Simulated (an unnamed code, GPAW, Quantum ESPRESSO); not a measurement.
# The valence band of TlCl as photoemission sees it, part 4 of 7

Wanted: projected DOS of TlCl, weighted into photoemission and X-ray emission spectra, at several levels of theory.

unnamed code, Quantum ESPRESSO 7.5 and GPAW 26.7.0; DFT, PBE, plane-wave PAW, default files, scalar-relativistic (the session's first sound run).

So far, pressure (GPa): step 2 (the base run, PBE) 1.29; step 3 (with spin–orbit coupling, PBE spin-orbit) 1.11; step 4 (with PBEsol) -1.35; step 5 (a coarser DOS mesh, PBE) 1.29; step 6 (the same cell in Quantum ESPRESSO) 0.429.

The database entry behind the starting cell differs from later determinations by our own check (0.1 to 0.3 % short, probably kX units), so it need not match the best structure at ambient conditions.

### 7. Quantum ESPRESSO: denser mesh

Level of this step: DFT, PBE, plane waves, ultrasoft GBRV pseudopotentials, scalar-relativistic (Quantum ESPRESSO).

The levels for the density of states are solved on the fixed potential, without another SCF cycle.

nscf.in reads:

```
&control
  calculation = 'nscf'
  prefix = 'pes'
  outdir = './tmp'
  pseudo_dir = './pp'
  verbosity = 'high'
/
&system
  ibrav = 0
  nat = 2
  ntyp = 2
  ecutwfc = 40.0
  ecutrho = 200.0
  occupations = 'smearing'
  nbnd = 18
  smearing = 'fd'
  degauss = 0.00147
/
&electrons
  conv_thr = 2e-09
  mixing_beta = 0.5
  electron_maxstep = 120
  diago_full_acc = .true.
/
ATOMIC_SPECIES
Tl 204.3800 tl_pbe_v1.2.uspp.F.UPF
Cl 35.4500 cl_pbe_v1.4.uspp.F.UPF
CELL_PARAMETERS angstrom
 3.834000000 0.000000000 0.000000000
 0.000000000 3.834000000 0.000000000
 0.000000000 0.000000000 3.834000000
ATOMIC_POSITIONS crystal
Tl 0.000000000 0.000000000 0.000000000
Cl 0.500000000 0.500000000 0.500000000
K_POINTS automatic
12 12 12 0 0 0
```

Started as:

```bash
> OMP_NUM_THREADS=1 mpirun -n 4 pw.x -nk 4 -in nscf.in > nscf.out
```

Log:

```text
[banner, memory and clock lines left out]
Program PWSCF v.7.5 starts

          URL

     Atomic positions and unit cell read from directory:
     ./tmp/pes.save/

     Message from routine setup:
     using ibrav=0 with symmetry is DISCOURAGED, use correct ibrav instead

     G-vector sticks info

     bravais-lattice index     =            0
     lattice parameter (alat)  =       7.2452  a.u.
     unit-cell volume          =     380.3233 (a.u.)^3
     number of atoms/cell      =            2
     number of atomic types    =            2
     number of electrons       =        20.00
     number of Kohn-Sham states=           18
     kinetic-energy cutoff     =      40.0000  Ry
     charge density cutoff     =     200.0000  Ry
     Exchange-correlation=  SLA  PW   PBX  PBC
                           (   1   4   3   4   0   0   0)

     celldm(1)=   7.245210  celldm(2)=   0.000000  celldm(3)=   0.000000
     celldm(4)=   0.000000  celldm(5)=   0.000000  celldm(6)=   0.000000

     crystal axes: (cart. coord. in units of alat)
               a(1) = (   1.000000   0.000000   0.000000 )
               a(2) = (   0.000000   1.000000   0.000000 )
               a(3) = (   0.000000   0.000000   1.000000 )

     reciprocal axes: (cart. coord. in units 2 pi/alat)
               b(1) = (  1.000000  0.000000  0.000000 )
               b(2) = (  0.000000  1.000000  0.000000 )
               b(3) = (  0.000000  0.000000  1.000000 )

     PseudoPot. # 1 for Tl read from file:
     ./pp/tl_pbe_v1.2.uspp.F.UPF
     Pseudo is Ultrasoft + core correction, Zval = 13.0
     Generated by new atomic code, or converted to UPF format
     Using radial grid of  899 points,  6 beta functions with:
                l(1) =   0
                l(2) =   0
                l(3) =   1
                l(4) =   1
                l(5) =   2
                l(6) =   2
     Q(r) pseudized with  6 coefficients,  rinner =    1.100   1.100   1.100
                                                       1.100   1.100

     PseudoPot. # 2 for Cl read from file:
     ./pp/cl_pbe_v1.4.uspp.F.UPF
     Pseudo is Ultrasoft + core correction, Zval =  7.0
     Generated by new atomic code, or converted to UPF format
     Using radial grid of  909 points,  6 beta functions with:
                l(1) =   0
                l(2) =   0
                l(3) =   1
                l(4) =   1
                l(5) =   2
                l(6) =   2
     Q(r) pseudized with  8 coefficients,  rinner =    1.300   1.300   1.300
                                                       1.300   1.300

     atomic species   valence    mass     pseudopotential
     Tl               13.00   204.38000     Tl( 1.00)
     Cl                7.00    35.45000     Cl( 1.00)

     48 Sym. Ops., with inversion, found

                                    s                        frac. trans.

      isym =  1     identity

 cryst.   s( 1) = (     1          0          0      )
                  (     0          1          0      )
                  (     0          0          1      )

 cart.    s( 1) = (  1.0000000  0.0000000  0.0000000 )
                  (  0.0000000  1.0000000  0.0000000 )
                  (  0.0000000  0.0000000  1.0000000 )

      isym =  2     180 deg rotation - cart. axis [0,0,1]

 cryst.   s( 2) = (    -1          0          0      )
                  (     0         -1          0      )
                  (     0          0          1      )

 cart.    s( 2) = ( -1.0000000  0.0000000  0.0000000 )
                  (  0.0000000 -1.0000000  0.0000000 )
                  (  0.0000000  0.0000000  1.0000000 )

      isym =  3     180 deg rotation - cart. axis [0,1,0]

 cryst.   s( 3) = (    -1          0          0      )
                  (     0          1          0      )
                  (     0          0         -1      )

 cart.    s( 3) = ( -1.0000000  0.0000000  0.0000000 )
                  (  0.0000000  1.0000000  0.0000000 )
                  (  0.0000000  0.0000000 -1.0000000 )

      isym =  4     180 deg rotation - cart. axis [1,0,0]

 cryst.   s( 4) = (     1          0          0      )
                  (     0         -1          0      )
                  (     0          0         -1      )

 cart.    s( 4) = (  1.0000000  0.0000000  0.0000000 )
                  (  0.0000000 -1.0000000  0.0000000 )
                  (  0.0000000  0.0000000 -1.0000000 )

      isym =  5     180 deg rotation - cart. axis [1,1,0]

 cryst.   s( 5) = (     0          1          0      )
[...]
cart.    s( 5) = (  0.0000000  1.0000000  0.0000000 )
[...]
isym =  6     180 deg rotation - cart. axis [1,-1,0]

 cryst.   s( 6) = (     0         -1          0      )
[...]
cart.    s( 6) = (  0.0000000 -1.0000000  0.0000000 )
[...]
isym =  7      90 deg rotation - cart. axis [0,0,-1]

 cryst.   s( 7) = (     0         -1          0      )
[...]
cart.    s( 7) = (  0.0000000  1.0000000  0.0000000 )
[...]
isym =  8      90 deg rotation - cart. axis [0,0,1]

 cryst.   s( 8) = (     0          1          0      )
[...]
cart.    s( 8) = (  0.0000000 -1.0000000  0.0000000 )
[...]
isym =  9     180 deg rotation - cart. axis [1,0,1]

 cryst.   s( 9) = (     0          0          1      )
[...]
cart.    s( 9) = (  0.0000000  0.0000000  1.0000000 )
[...]
isym = 10     180 deg rotation - cart. axis [-1,0,1]

 cryst.   s(10) = (     0          0         -1      )
[...]
cart.    s(10) = (  0.0000000  0.0000000 -1.0000000 )
[...]
isym = 11      90 deg rotation - cart. axis [0,1,0]

 cryst.   s(11) = (     0          0         -1      )
[...]
cart.    s(11) = (  0.0000000  0.0000000  1.0000000 )
[...]
isym = 12      90 deg rotation - cart. axis [0,-1,0]

 cryst.   s(12) = (     0          0          1      )
[...]
cart.    s(12) = (  0.0000000  0.0000000 -1.0000000 )
[...]
isym = 13     180 deg rotation - cart. axis [0,1,1]

 cryst.   s(13) = (    -1          0          0      )
[...]
cart.    s(13) = ( -1.0000000  0.0000000  0.0000000 )
[...]
isym = 14     180 deg rotation - cart. axis [0,1,-1]

 cryst.   s(14) = (    -1          0          0      )
[...]
cart.    s(14) = ( -1.0000000  0.0000000  0.0000000 )
[...]
isym = 15      90 deg rotation - cart. axis [-1,0,0]

[...]
ethr =  1.00E-11,  avg # of iterations = 70.5

     End of band structure calculation

          k = 0.0000 0.0000 0.0000 (  1647 PWs)   bands (ev):

    -8.3995  -4.5563  -4.5563  -4.3115  -4.3115  -4.3115   0.8199   3.8545
     3.8545   3.8545  13.1969  13.1969  13.1983  13.1983  13.1983  17.9022
    19.3047  19.3047

     occupation numbers
     1.0000   1.0000   1.0000   1.0000   1.0000   1.0000   1.0000   1.0000
     1.0000   1.0000   0.0000   0.0000   0.0000   0.0000   0.0000   0.0000
     0.0000   0.0000

          k = 0.0000 0.0000 0.0833 (  1643 PWs)   bands (ev):

    -8.3836  -4.5550  -4.5446  -4.3169  -4.3169  -4.3110   0.7544   3.8815
     3.8815   3.9114  12.2052  13.1126  13.1126  13.2386  13.9872  18.3082
    19.2447  19.2447

     occupation numbers
     1.0000   1.0000   1.0000   1.0000   1.0000   1.0000   1.0000   1.0000
     1.0000   1.0000   0.0000   0.0000   0.0000   0.0000   0.0000   0.0000
     0.0000   0.0000

          k = 0.0000 0.0000 0.1667 (  1631 PWs)   bands (ev):

    -8.3397  -4.5523  -4.5121  -4.3318  -4.3318  -4.3095   0.5806   3.9566
     3.9566   4.0813  11.0262  12.8783  12.8783  13.3611  14.8097  19.1893
    19.2149  19.2149

     occupation numbers
     1.0000   1.0000   1.0000   1.0000   1.0000   1.0000   1.0000   1.0000
     1.0000   1.0000   0.0000   0.0000   0.0000   0.0000   0.0000   0.0000
     0.0000   0.0000

          k = 0.0000 0.0000 0.2500 (  1639 PWs)   bands (ev):

    -8.2780  -4.5491  -4.4694  -4.3522  -4.3522  -4.3079   0.3543   4.0624
     4.0624   4.3615   9.8212  12.5602  12.5602  13.5543  15.8266  18.5840
    19.2850  19.3826

     occupation numbers
     1.0000   1.0000   1.0000   1.0000   1.0000   1.0000   1.0000   1.0000
     1.0000   1.0000   0.0000   0.0000   0.0000   0.0000   0.0000   0.0000
     0.0000   0.0000

          k = 0.0000 0.0000 0.3333 (  1630 PWs)   bands (ev):

[...]
19.2747  19.7840

     occupation numbers
[...]
0.0000   0.0000

          k = 0.0000 0.0000 0.4167 (  1630 PWs)   bands (ev):

[...]
19.2670  20.3949

     occupation numbers
[...]
0.0000   0.0000

          k = 0.0000 0.0000-0.5000 (  1622 PWs)   bands (ev):

[...]
19.2900  20.3991

     occupation numbers
[...]
0.0000   0.0000

          k = 0.0000 0.0833 0.0833 (  1637 PWs)   bands (ev):

[...]
occupation numbers
[...]
k = 0.0000 0.0833 0.1667 (  1626 PWs)   bands (ev):

[...]
occupation numbers
[...]
k = 0.0000 0.0833 0.2500 (  1627 PWs)   bands (ev):

[...]
occupation numbers
[...]
k = 0.0000 0.0833 0.3333 (  1632 PWs)   bands (ev):

[...]
occupation numbers
[...]
k = 0.0000 0.0833 0.4167 (  1630 PWs)   bands (ev):

[...]
occupation numbers
[...]
k = 0.0000 0.0833-0.5000 (  1626 PWs)   bands (ev):

[...]
occupation numbers
[...]
k = 0.0000 0.1667 0.1667 (  1638 PWs)   bands (ev):

[...]
occupation numbers
[...]
k = 0.0000 0.1667 0.2500 (  1621 PWs)   bands (ev):

[...]
occupation numbers
[...]
k = 0.0000 0.1667 0.3333 (  1627 PWs)   bands (ev):

[...]
occupation numbers
[...]
k = 0.0000 0.1667 0.4167 (  1621 PWs)   bands (ev):

[...]
k = 0.0000 0.1667-0.5000 (  1622 PWs)   bands (ev):

[...]
k = 0.0000 0.2500 0.2500 (  1628 PWs)   bands (ev):

[...]
k = 0.0000 0.2500-0.5000 (  1624 PWs)   bands (ev):

[...]
k = 0.0000 0.3333-0.5000 (  1622 PWs)   bands (ev):

[...]
k = 0.0000 0.4167-0.5000 (  1624 PWs)   bands (ev):

[...]
k = 0.0000-0.5000-0.5000 (  1628 PWs)   bands (ev):

[...]
k = 0.0833 0.0833-0.5000 (  1626 PWs)   bands (ev):

[...]
k = 0.0833 0.1667-0.5000 (  1624 PWs)   bands (ev):

[...]
k = 0.0833 0.2500-0.5000 (  1622 PWs)   bands (ev):

[...]
k = 0.0833 0.3333-0.5000 (  1620 PWs)   bands (ev):

[...]
k = 0.0833 0.4167-0.5000 (  1632 PWs)   bands (ev):

[...]
k = 0.0833-0.5000-0.5000 (  1640 PWs)   bands (ev):

[...]
k = 0.1667 0.1667-0.5000 (  1622 PWs)   bands (ev):

[...]
k = 0.1667 0.2500-0.5000 (  1626 PWs)   bands (ev):

[...]
k = 0.1667 0.3333-0.5000 (  1626 PWs)   bands (ev):

[...]
k = 0.1667 0.4167-0.5000 (  1630 PWs)   bands (ev):

[...]
k = 0.1667-0.5000-0.5000 (  1616 PWs)   bands (ev):

[...]
k = 0.2500 0.2500 0.4167 (  1623 PWs)   bands (ev):

[...]
k = 0.2500 0.2500-0.5000 (  1622 PWs)   bands (ev):

[...]
k = 0.2500 0.3333 0.3333 (  1627 PWs)   bands (ev):

[...]
k = 0.2500 0.3333 0.4167 (  1634 PWs)   bands (ev):

[...]
k = 0.2500 0.3333-0.5000 (  1626 PWs)   bands (ev):

[...]
k = 0.2500 0.4167 0.4167 (  1623 PWs)   bands (ev):

[...]
k = 0.2500 0.4167-0.5000 (  1628 PWs)   bands (ev):

[...]
k = 0.2500-0.5000-0.5000 (  1624 PWs)   bands (ev):

[...]
k = 0.3333 0.3333 0.3333 (  1628 PWs)   bands (ev):

[...]
k = 0.3333 0.3333 0.4167 (  1618 PWs)   bands (ev):

[...]
k = 0.3333 0.3333-0.5000 (  1626 PWs)   bands (ev):

[...]
occupation numbers
[...]
k = 0.3333 0.4167 0.4167 (  1625 PWs)   bands (ev):

[...]
occupation numbers
[...]
k = 0.3333 0.4167-0.5000 (  1618 PWs)   bands (ev):

[...]
occupation numbers
[...]
k = 0.3333-0.5000-0.5000 (  1620 PWs)   bands (ev):

[...]
occupation numbers
[...]
k = 0.4167 0.4167 0.4167 (  1622 PWs)   bands (ev):

[...]
22.0198  22.0198

     occupation numbers
[...]
0.0000   0.0000

          k = 0.4167 0.4167-0.5000 (  1618 PWs)   bands (ev):

[...]
21.8440  22.2097

     occupation numbers
[...]
0.0000   0.0000

          k = 0.4167-0.5000-0.5000 (  1612 PWs)   bands (ev):

    -7.8617  -4.4847  -4.4847  -4.4815  -4.2559  -4.2414   3.0900   3.2844
     3.2844   3.4230   8.0745   8.0745   8.2236  17.7139  18.1336  18.1336
    21.8233  22.0016

     occupation numbers
     1.0000   1.0000   1.0000   1.0000   1.0000   1.0000   1.0000   1.0000
     1.0000   1.0000   0.0000   0.0000   0.0000   0.0000   0.0000   0.0000
     0.0000   0.0000

          k =-0.5000-0.5000-0.5000 (  1640 PWs)   bands (ev):

    -7.8479  -4.4934  -4.4934  -4.4934  -4.2414  -4.2414   3.2156   3.3676
     3.3676   3.3676   7.9200   7.9200   7.9200  18.2358  18.2358  18.2358
    21.8511  21.8511

     occupation numbers
     1.0000   1.0000   1.0000   1.0000   1.0000   1.0000   1.0000   1.0000
     1.0000   1.0000   0.0000   0.0000   0.0000   0.0000   0.0000   0.0000
     0.0000   0.0000

     the Fermi energy is     6.9051 ev
     (compare with:     7.0177 eV, computed in scf)

     XML data file, pseudopotentials, collected wavefunctions

```

Numbers from this step:

```
Fermi energy : 6.905 eV
```

[end of part 4 of 7]

[Logs are printed without paths, hosts, clocks, repeated set-up lines and the standing remarks that a program may print on its own settings, such as how far it seeks lower states.]

[Hosts, paths, dates, database ids (printed as entryN), source tags and the programs' standing remarks are cut or masked in the printed files.]

[Maps of the electrostatic potential energy from the unnamed code leave out the sawtooth potential of an applied field or a dipole correction, so their vacuum need not be flat; work functions include it.]

[Peak lists hold at most the 14 tallest peaks of each spectrum; further lines can be left out.]
